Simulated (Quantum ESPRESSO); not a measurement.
# How the smearing moves the magnetism of PrIn, part 3 of 3

Aim: see how far moments and order energies of PrIn move with the smearing, and what each rung costs.

Quantum ESPRESSO 7.5; PBE; plane waves with SSSP 1.3 efficiency PBE potentials, no spin-orbit coupling (settings of the first rung).

So far, largest spin moment in the atom's sphere (μB): step 2 (rung 1, start ferro +) 2.24; step 10 (rung 5, start ferro +) 2.38; step 11 (rung 5, start antiferro q=(0,1/2,1/2) +-) 2.30; step 12 (rung 6, start ferro +) 2.36; step 13 (rung 6, start antiferro q=(0,1/2,1/2) +-) 2.29.

## 14. A faulty input

One input was spoiled on purpose, to see how the program answers.

Contents of pw.in:

```
&CONTROL
  calculation = 'scf'
  prefix = 'pwscf'
  outdir = './tmp'
  pseudo_dir = './pseudo'
  disk_io = 'nowf'
  tprnfor = .true.
  tstress = .true.
/
&SYSTEM
  ibrav = 0
  nat = 2
  ntyp = 2
  input_dft = 'pbe96x'
  ecutwfc = 50
  ecutrho = 400
  nbnd = 21
  occupations = 'smearing'
  smearing = 'fd'
  degauss = 0.00367493
  nspin = 2
  starting_magnetization(1) = 0.1538
  starting_magnetization(2) = 0
/
&ELECTRONS
  conv_thr = 4d-09
  electron_maxstep = 50
  mixing_beta = 0.3
/
ATOMIC_SPECIES
Pr    140.9077 Pr.paw.z_13.atompaw.wentzcovitch.v1.2.upf
In    114.8180 In.pbe-dn-rrkjus_psl.0.2.2.UPF
CELL_PARAMETERS angstrom
   3.8987302700    0.0000000000    0.0000000000
   0.0000000000    3.8987302700    0.0000000000
   0.0000000000    0.0000000000    3.8987302700
ATOMIC_POSITIONS crystal
Pr      0.5000000000    0.5000000000    0.5000000000
In      0.0000000000    0.0000000000    0.0000000000
K_POINTS automatic
8 8 8 0 0 0
```

The run is started by

```sh
$ OMP_NUM_THREADS=1 mpirun -n 4 pw.x -nk 4 -in pw.in > pw.out
```

The program printed:

```text
[banner, memory and clock lines left out]
Program PWSCF v.7.5 starts

     file Pr.paw.z_13.atompaw.wentzcovitch.v1.2.upf: wavefunction(s)  6S 0P 5D 0D 0F renormalized
     file In.pbe-dn-rrkjus_psl.0.2.2.UPF: wavefunction(s)  5S renormalized

     IMPORTANT: XC functional enforced from input :
     Exchange-correlation= PBE96X
                           (   0   0   3   4   0   0   0)
     Any further DFT definition will be discarded
     Please, verify this is what you really want

     Message from routine setup:
     using ibrav=0 with symmetry is DISCOURAGED, use correct ibrav instead

     bravais-lattice index     =            0
     lattice parameter (alat)  =       7.3675  a.u.
     unit-cell volume          =     399.9136 (a.u.)^3
     number of atoms/cell      =            2
     number of atomic types    =            2
     number of electrons       =        26.00
     number of Kohn-Sham states=           21
     kinetic-energy cutoff     =      50.0000  Ry
     charge density cutoff     =     400.0000  Ry
     scf convergence threshold =      4.0E-09
     mixing beta               =       0.3000
     number of iterations used =            8  plain     mixing
     Exchange-correlation= PBE96X
                           (   0   0   3   4   0   0   0)

     [... lines left out ...]
     PseudoPot. # 1 for Pr read from file:
     Pr.paw.z_13.atompaw.wentzcovitch.v1.2.upf
     Pseudo is Projector augmented-wave + core cor, Zval = 13.0

     PseudoPot. # 2 for In read from file:
     In.pbe-dn-rrkjus_psl.0.2.2.UPF
     Pseudo is Ultrasoft + core correction, Zval = 13.0

     atomic species   valence    mass     pseudopotential
     Pr               13.00   140.90770     Pr( 1.00)
     In               13.00   114.81800     In( 1.00)

     Starting magnetic structure
     atomic species   magnetization
     Pr              0.154
     In              0.000

     48 Sym. Ops., with inversion, found

   Cartesian axes

     site n.     atom                  positions (alat units)
         1        Pr     tau(   1) = (   0.5000000   0.5000000   0.5000000  )
         2        In     tau(   2) = (   0.0000000   0.0000000   0.0000000  )

     number of k points=    35  Fermi-Dirac smearing, width (Ry)=  0.0037

     Dense  grid:    54171 G-vectors     FFT dimensions: (  48,  48,  48)

     Smooth grid:    19093 G-vectors     FFT dimensions: (  36,  36,  36)

     Generating pointlists ...
     new r_m :   0.3572 (alat units)  2.6319 (a.u.) for type    1
     new r_m :   0.3572 (alat units)  2.6319 (a.u.) for type    2

     Initial potential from superposition of free atoms

     starting charge      25.9889, renormalised to      26.0000
     Starting wfcs are   41 randomized atomic wfcs
     Checking if some PAW data can be deallocated...

     Self-consistent Calculation

     iteration #  1     ecut=    50.00 Ry     beta= 0.30
     Davidson diagonalization with overlap
     ethr =  1.00E-02,  avg # of iterations =  9.9

     total energy              =    -185.73827294 Ry
     estimated scf accuracy    <      23.43876728 Ry

     total magnetization       =     0.05 Bohr mag/cell
     absolute magnetization    =     0.07 Bohr mag/cell

     [... further iterations left out ...]

     iteration # 18     ecut=    50.00 Ry     beta= 0.30
     Davidson diagonalization with overlap
     ethr =  4.05E-11,  avg # of iterations =  6.2

     Magnetic moment per site  (integrated on atomic sphere of radius R)
     atom   1 (R=0.357)  charge= 10.0285  magn=  0.0000
     atom   2 (R=0.357)  charge= 11.7176  magn= -0.0000

     End of self-consistent calculation

     [... lines left out ...]
     the Fermi energy is    23.3056 ev

!    total energy              =    -191.27278586 Ry
     estimated scf accuracy    <          1.6E-09 Ry
     smearing contrib. (-TS)   =      -0.00135236 Ry
     internal energy E=F+TS    =    -191.27143350 Ry

     The total energy is F=E-TS. E is the sum of the following terms:
     one-electron contribution =     -44.49723125 Ry
     hartree contribution      =      34.37114201 Ry
     xc contribution           =      -0.51079516 Ry
     ewald contribution        =    -166.95697172 Ry
     one-center paw contrib.   =     -13.67757737 Ry

     total magnetization       =     0.00 Bohr mag/cell
     absolute magnetization    =     0.00 Bohr mag/cell

     convergence has been achieved in  18 iterations

     Forces acting on atoms (cartesian axes, Ry/au):

     atom    1 type  1   force =     0.00000000    0.00000000    0.00000000
     atom    2 type  2   force =     0.00000000    0.00000000    0.00000000

     Total force =     0.000000     Total SCF correction =     0.000000

     Computing stress (Cartesian axis) and pressure

          total   stress  (Ry/bohr**3)                   (kbar)     P=      500.62
   0.00340311   0.00000000   0.00000000          500.62        0.00        0.00
   0.00000000   0.00340311   0.00000000            0.00      500.62        0.00
   0.00000000   0.00000000   0.00340311            0.00        0.00      500.62
```

The job ended after 75 s (4 MPI ranks of Intel Xeon Platinum 8375C at 2.90GHz (Ice Lake), shared host; peak memory 0.86 GiB).

Convergence was reached, yet the input spoils the result.

The fault in the input: a mistyped functional, which the program reads as gradient terms without local exchange and correlation.

## 15. The rungs together

Ladder, by row:

```csv
rung,smearing (eV),state from the first start,state from the second start,second less first (meV a seeded atom),"moment, first (μB)","moment, second (μB)",CPU time (s)
1,fermi-dirac 0.3,ferromagnetic,antiferromagnetic,8.93,2.235,2.247,1453
2,fermi-dirac 0.1,ferromagnetic,antiferromagnetic,-0.5997,2.342,2.293,1954
3,fermi-dirac 0.025,ferromagnetic,antiferromagnetic,-17.89,2.384,2.296,2385
4,gaussian 0.136,ferromagnetic,antiferromagnetic,1.827,2.369,2.296,2509
5,methfessel-paxton 0.2,ferromagnetic,antiferromagnetic,-11.29,2.376,2.298,2080
6,cold 0.2,ferromagnetic,antiferromagnetic,4.039,2.358,2.292,2895
```

## 16. What came out

- range of the largest moment, first start: 2.24 to 2.38 μB; second start 2.25 to 2.30 μB
- range of CPU time: 24 min to 48 min
- range of the energy difference: -17.9 to 8.93 meV a seeded atom

**Reading.** Between the smearings the moment of the first start moves by 0.15 μB and the difference by 27 meV; all share one mesh, which a narrow width needs finer. The sign of the difference changes along the ladder, so the order that comes out lowest hangs on the rung. Open 4f shells have many stationary orbital fillings, so the state need not be the lowest, and spin-only moments miss the orbital part. Without a U the 4f states are treated as itinerant, which they seldom are.

[Logs and program files are shortened in this print: banners, set-up blocks, solver, clock and traceback lines can be left out without a mark of their own.]

[Logs are printed without paths, hosts, clocks, repeated set-up lines and the standing remarks that a program may print on its own settings, such as how far it seeks lower states.]

[Hosts, paths, dates, database ids (printed as entryN), source tags and the programs' standing remarks are cut or masked in the printed files.]

[Where a cell is said to come from a database of computed structures, the database is the Materials Project.]
